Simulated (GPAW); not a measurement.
# How AlN absorbs and reflects light, part 2 of 2

Aim: the dielectric function of AlN, and the optical constants that follow from it.

GPAW 26.7.0; DFT, LDA, plane-wave PAW (GPAW data sets), scalar-relativistic, RPA, optical limit.

So far. Step 2 (Ground state): There is a gap, 4.90 eV on this mesh (points off the mesh can give less), so no carriers' term is needed.

## (4) Dielectric function, RPA (continued)

Values under the direct gap are tails of Lorentzian lines. Table of Im ε, E ∥ x by photon energy; read off at these points:

photon energy (eV), Im ε, E ∥ x and a bar:
```
     0.00        0.0 
     0.50        0.0 
     1.00        0.0 
     1.50        0.0 
     2.00        0.0 
     2.50        0.0 
     3.00        0.1 
     3.50        0.1 
     4.00        0.1 
     4.50        0.1 
     5.00        0.2 
     5.50        0.2 
     6.00        0.3 #
     6.50        0.7 #
     7.00        1.3 ##
     7.50        2.9 ######
     8.00        7.1 ##############
     8.50        9.7 ###################
     9.00       13.0 #########################
     9.50       15.6 ##############################
    10.00        8.1 ################
    10.50        7.2 ##############
    11.00        5.6 ###########
    11.50        4.7 #########
    12.00        4.2 ########
    12.50        4.5 #########
    13.00        5.2 ##########
    13.25        5.6 ###########
    13.50        5.2 ##########
    14.00        4.4 ########
    14.50        3.8 #######
```

Table of Re ε, E ∥ x by photon energy:

photon energy (eV), Re ε, E ∥ x and a bar from the least value:
```
      0.0        4.9 ###############
      0.5        4.9 ###############
      1.0        4.9 ###############
      1.5        5.0 ###############
      2.0        5.1 ###############
      2.5        5.2 ################
      3.0        5.3 ################
      3.5        5.4 ################
      4.0        5.7 #################
      4.5        5.9 #################
      5.0        6.3 ##################
      5.5        6.7 ###################
      6.0        7.4 ####################
      6.5        8.3 ######################
      7.0        9.4 ########################
      7.5       11.3 ############################
      8.0       12.3 ##############################
      8.5       10.7 ###########################
      9.0        6.6 ###################
      9.5        1.9 #########
     10.0       -2.6 
     10.5       -0.9 ###
     11.0       -1.7 ##
     11.5       -1.0 ###
     12.0        0.0 #####
     12.5        0.3 ######
     13.0        0.4 ######
     13.5       -1.2 ###
     14.0       -1.4 ##
     14.5       -1.6 ##
```

Refractive index n and extinction k against photon energy:

| photon energy (eV) | n | k |
| --- | --- | --- |
| 0.0 | 2.21 | 0 |
| 0.5 | 2.22 | 0.00172 |
| 1.0 | 2.22 | 0.00349 |
| 1.5 | 2.23 | 0.00537 |
| 2.0 | 2.25 | 0.00742 |
| 2.5 | 2.27 | 0.00972 |
| 3.0 | 2.30 | 0.0124 |
| 3.5 | 2.33 | 0.0156 |
| 4.0 | 2.38 | 0.0195 |
| 4.5 | 2.43 | 0.0246 |
| 5.0 | 2.50 | 0.0316 |
| 5.5 | 2.59 | 0.0422 |
| 6.0 | 2.72 | 0.0625 |
| 6.5 | 2.88 | 0.120 |
| 7.0 | 3.08 | 0.210 |
| 7.5 | 3.39 | 0.429 |
| 8.0 | 3.64 | 0.970 |
| 8.5 | 3.55 | 1.37 |
| 9.0 | 3.26 | 2.00 |
| 9.5 | 2.97 | 2.63 |
| 10.0 | 1.71 | 2.36 |
| 10.5 | 1.78 | 2.02 |
| 11.0 | 1.44 | 1.93 |
| 11.5 | 1.37 | 1.70 |
| 12.0 | 1.45 | 1.45 |
| 12.5 | 1.56 | 1.46 |
| 13.0 | 1.68 | 1.56 |
| 13.5 | 1.43 | 1.80 |
| 14.0 | 1.26 | 1.73 |
| 14.5 | 1.12 | 1.69 |

Table of reflectivity at normal incidence, E ∥ x by photon energy; read off at these points:

photon energy (eV), reflectivity at normal incidence, E ∥ x (%) and a bar from the least value:
```
     0.00       14.3 
     0.50       14.3 
     1.00       14.4 
     1.50       14.6 
     2.00       14.8 
     2.50       15.1 #
     3.00       15.5 #
     3.50       16.0 #
     4.00       16.6 ##
     4.50       17.4 ##
     5.00       18.4 ###
     5.50       19.7 ####
     6.00       21.4 ######
     6.50       23.6 #######
     7.00       26.2 #########
     7.50       30.3 #############
     8.00       35.2 #################
     8.50       37.1 ##################
     9.00       41.1 #####################
     9.50       47.6 ##########################
     9.75       52.3 ##############################
    10.00       46.9 ##########################
    10.50       39.7 ####################
    11.00       40.6 #####################
    11.50       35.5 #################
    12.00       28.5 ###########
    12.50       28.1 ###########
    13.00       30.2 #############
    13.50       37.5 ##################
    14.00       37.7 ##################
    14.50       39.0 ####################
```

Values under the direct gap are tails of Lorentzian lines. The loss function −Im 1/ε at q → 0, E ∥ x by energy loss; read off at these points:

| energy loss (eV) | loss function −Im 1/ε at q → 0, E ∥ x |
| --- | --- |
| 0.00 | 0 |
| 0.50 | 3.2e-4 |
| 1.00 | 6.4e-4 |
| 1.50 | 9.6e-4 |
| 2.00 | 0.00130 |
| 2.50 | 0.00166 |
| 3.00 | 0.00204 |
| 3.50 | 0.00245 |
| 4.00 | 0.00290 |
| 4.50 | 0.00342 |
| 5.00 | 0.00404 |
| 5.50 | 0.00484 |
| 6.00 | 0.00623 |
| 6.50 | 0.00997 |
| 7.00 | 0.0142 |
| 7.50 | 0.0214 |
| 8.00 | 0.0350 |
| 8.50 | 0.0465 |
| 9.00 | 0.0610 |
| 9.50 | 0.0631 |
| 10.00 | 0.112 |
| 10.50 | 0.137 |
| 11.00 | 0.165 |
| 11.50 | 0.205 |
| 11.87 | 0.244 |
| 12.00 | 0.237 |
| 12.50 | 0.219 |
| 13.00 | 0.190 |
| 13.50 | 0.184 |
| 14.00 | 0.208 |
| 14.50 | 0.225 |

From ε follow the optical constants at some laser and lamp lines:

| wavelength (nm) | n | k | R (%) | 1/α |
| --- | --- | --- | --- | --- |
| 1550 | 2.22 | 0.003 | 14.4 | 44 µm |
| 800 | 2.24 | 0.006 | 14.6 | 11 µm |
| 450 | 2.28 | 0.011 | 15.3 | 3.2 µm |
| 365 | 2.33 | 0.015 | 15.9 | 2.0 µm |
| 308 | 2.38 | 0.020 | 16.7 | 1.2 µm |
| 248 | 2.50 | 0.032 | 18.4 | 624 nm |
| 193 | 2.86 | 0.106 | 23.2 | 145 nm |

Below the direct gap, k and the depth come from the tails of the Lorentzian lines, not from transitions.

Rows near the edge hang on the gap, which this functional as a rule makes too small, and phonon-assisted absorption is left out.

## (5) What came out

```json
{
  "electronic dielectric constant ε∞, mean over x, y and z (by symmetry where fewer were run) (RPA)": "4.91",
  "main peak of Im epsilon, first axis": "9.52 eV"
}
```

At this level (LDA, RPA) AlN has ε∞ = 4.91 and n = 2.22 at 1550 nm, and Im ε peaks at 9.5 eV. On the mesh the gap is 4.90 eV and the least direct gap 6.28 eV, so on this mesh the band edges lie at different points. Local fields change the static value along x from 5.23 to 4.91 (-6 %). Distinct maxima of Im ε, read by a parabola through the highest points, lie at 9.52 eV (16) and 13.23 eV (5.6). Excitons and phonon-assisted transitions are missing; LDA gaps are as a rule too small, which pulls the onset down and ε∞ up. The sum runs over mesh points, so small or evenly spaced maxima can still be ripples of the mesh.

Run times and hardware (GPAW, LDA, AlN, 2 atoms, cutoff 400 eV), all on 1 thread of Arm Neoverse V2, shared host:

| run | k-mesh | local-field cutoff | wall time |
| --- | --- | --- | --- |
| SCF | 10×10×10 | – | 3.1 s |
| states at fixed density | 16×16×16 | – | 12 s |
| dielectric function | 16×16×16 | 80 eV | 3.3 s |

Each time is that of one step. Some steps read the files of earlier runs, which need not all be listed here.

[Machine, clock and banner lines and Python warnings are left out of the logs.]

[Logs are printed without paths, hosts, clocks, repeated set-up lines and the standing remarks that a program may print on its own settings, such as how far it seeks lower states.]

[Hosts, paths, dates, database ids (printed as entryN), source tags and the programs' standing remarks are cut or masked in the printed files.]
